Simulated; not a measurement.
# Re (P6_3/mmc, 2 atoms in the cell): energy less the reference against strain, fitted and tested on a withheld row

System: Re (P6_3/mmc, 2 atoms in the cell), 2 Re in the cell. From the study “Re (P6_3/mmc, 2 atoms in the cell) under uniaxial strain along c”.

Method: DFT LDA, scalar-relativistic, plane waves, PAW; PAW set soft_1. Settings shared by all rows: cutoff 420 eV. Spin-orbit coupling is left out, which can matter for the heavy elements here. The PAW files were made for PBE; the program adapts parts of them to the functional of the run, but their partial waves stay those of PBE, an approximation that was not tested in this session. Only the zone centre was solved, so an instability at another wavevector cannot show here.

Stress is positive in compression; energies are extrapolated to zero smearing, and E0 is that at rest; the edges not held and the atoms are relaxed in each cell; all runs use 18×18×12 k points and Methfessel-Paxton smearing of 0.2 eV.

Computed values, one withheld:

| strain (%) | energy less the reference (meV/atom) |
| --- | --- |
| -4 | 45.03 |
| -3 | 25.01 |
| -2 | 11.11 |
| -1 | 2.79 |
| 0 | 0.00 |
| 1 | 2.64 |
| 2 | 10.63 |
| 3 | 23.87 |
| 4 | ? |

What energy less the reference should the row at strain = 4 % hold? Fit a suitable law to the other rows.

**Law.** Counted from rest, the energy starts with the square of the strain, and a cubic term holds the first anharmonic part. In symbols, E = c2 x² + c3 x³, x in %, with energy less the reference in meV/atom.

**Fit.** Least squares on 7 rows gives c2 = 2.7188 and c3 = -0.023338.

| strain (%) | computed | fit | computed − fit |
| --- | --- | --- | --- |
| -4 | 45.03 | 44.994 | 0.036 |
| -3 | 25.01 | 25.099 | -0.089 |
| -2 | 11.11 | 11.062 | 0.048 |
| -1 | 2.79 | 2.742 | 0.048 |
| 1 | 2.64 | 2.695 | -0.055 |
| 2 | 10.63 | 10.688 | -0.058 |
| 3 | 23.87 | 23.839 | 0.031 |

The cubic term is negative, so stretching costs less than compression of the same size.

**Prediction.** At strain = 4 % the law predicts 42.007 meV/atom. The computed value is 41.91 meV/atom, 0.097 below the prediction. The row lies beyond the fitted rows, so this is an extrapolation. The miss is 1.8 times the rms residual of the fit, 0.055.

Wall times in the study that this comes from, which may hold more runs than are used here (LDA, Re, 2 atoms, cutoff 420 eV), all on 4 threads of AMD EPYC (Zen 3), shared host:

| run | k-mesh | runs | wall time |
| --- | --- | --- | --- |
| cell relaxation | 9×9×4 | 1 | 11 s |
| cell relaxation | 18×18×10 | 1 | 33 s |
| cell relaxation | 18×18×12 | 9 | 34 to 80 s each |
| DFPT phonons | 18×18×12 | 9 | 52 s to 1.8 min each |

[Hosts, paths, dates, database ids (printed as entryN), source tags and the programs' standing remarks are cut or masked in the printed files.]
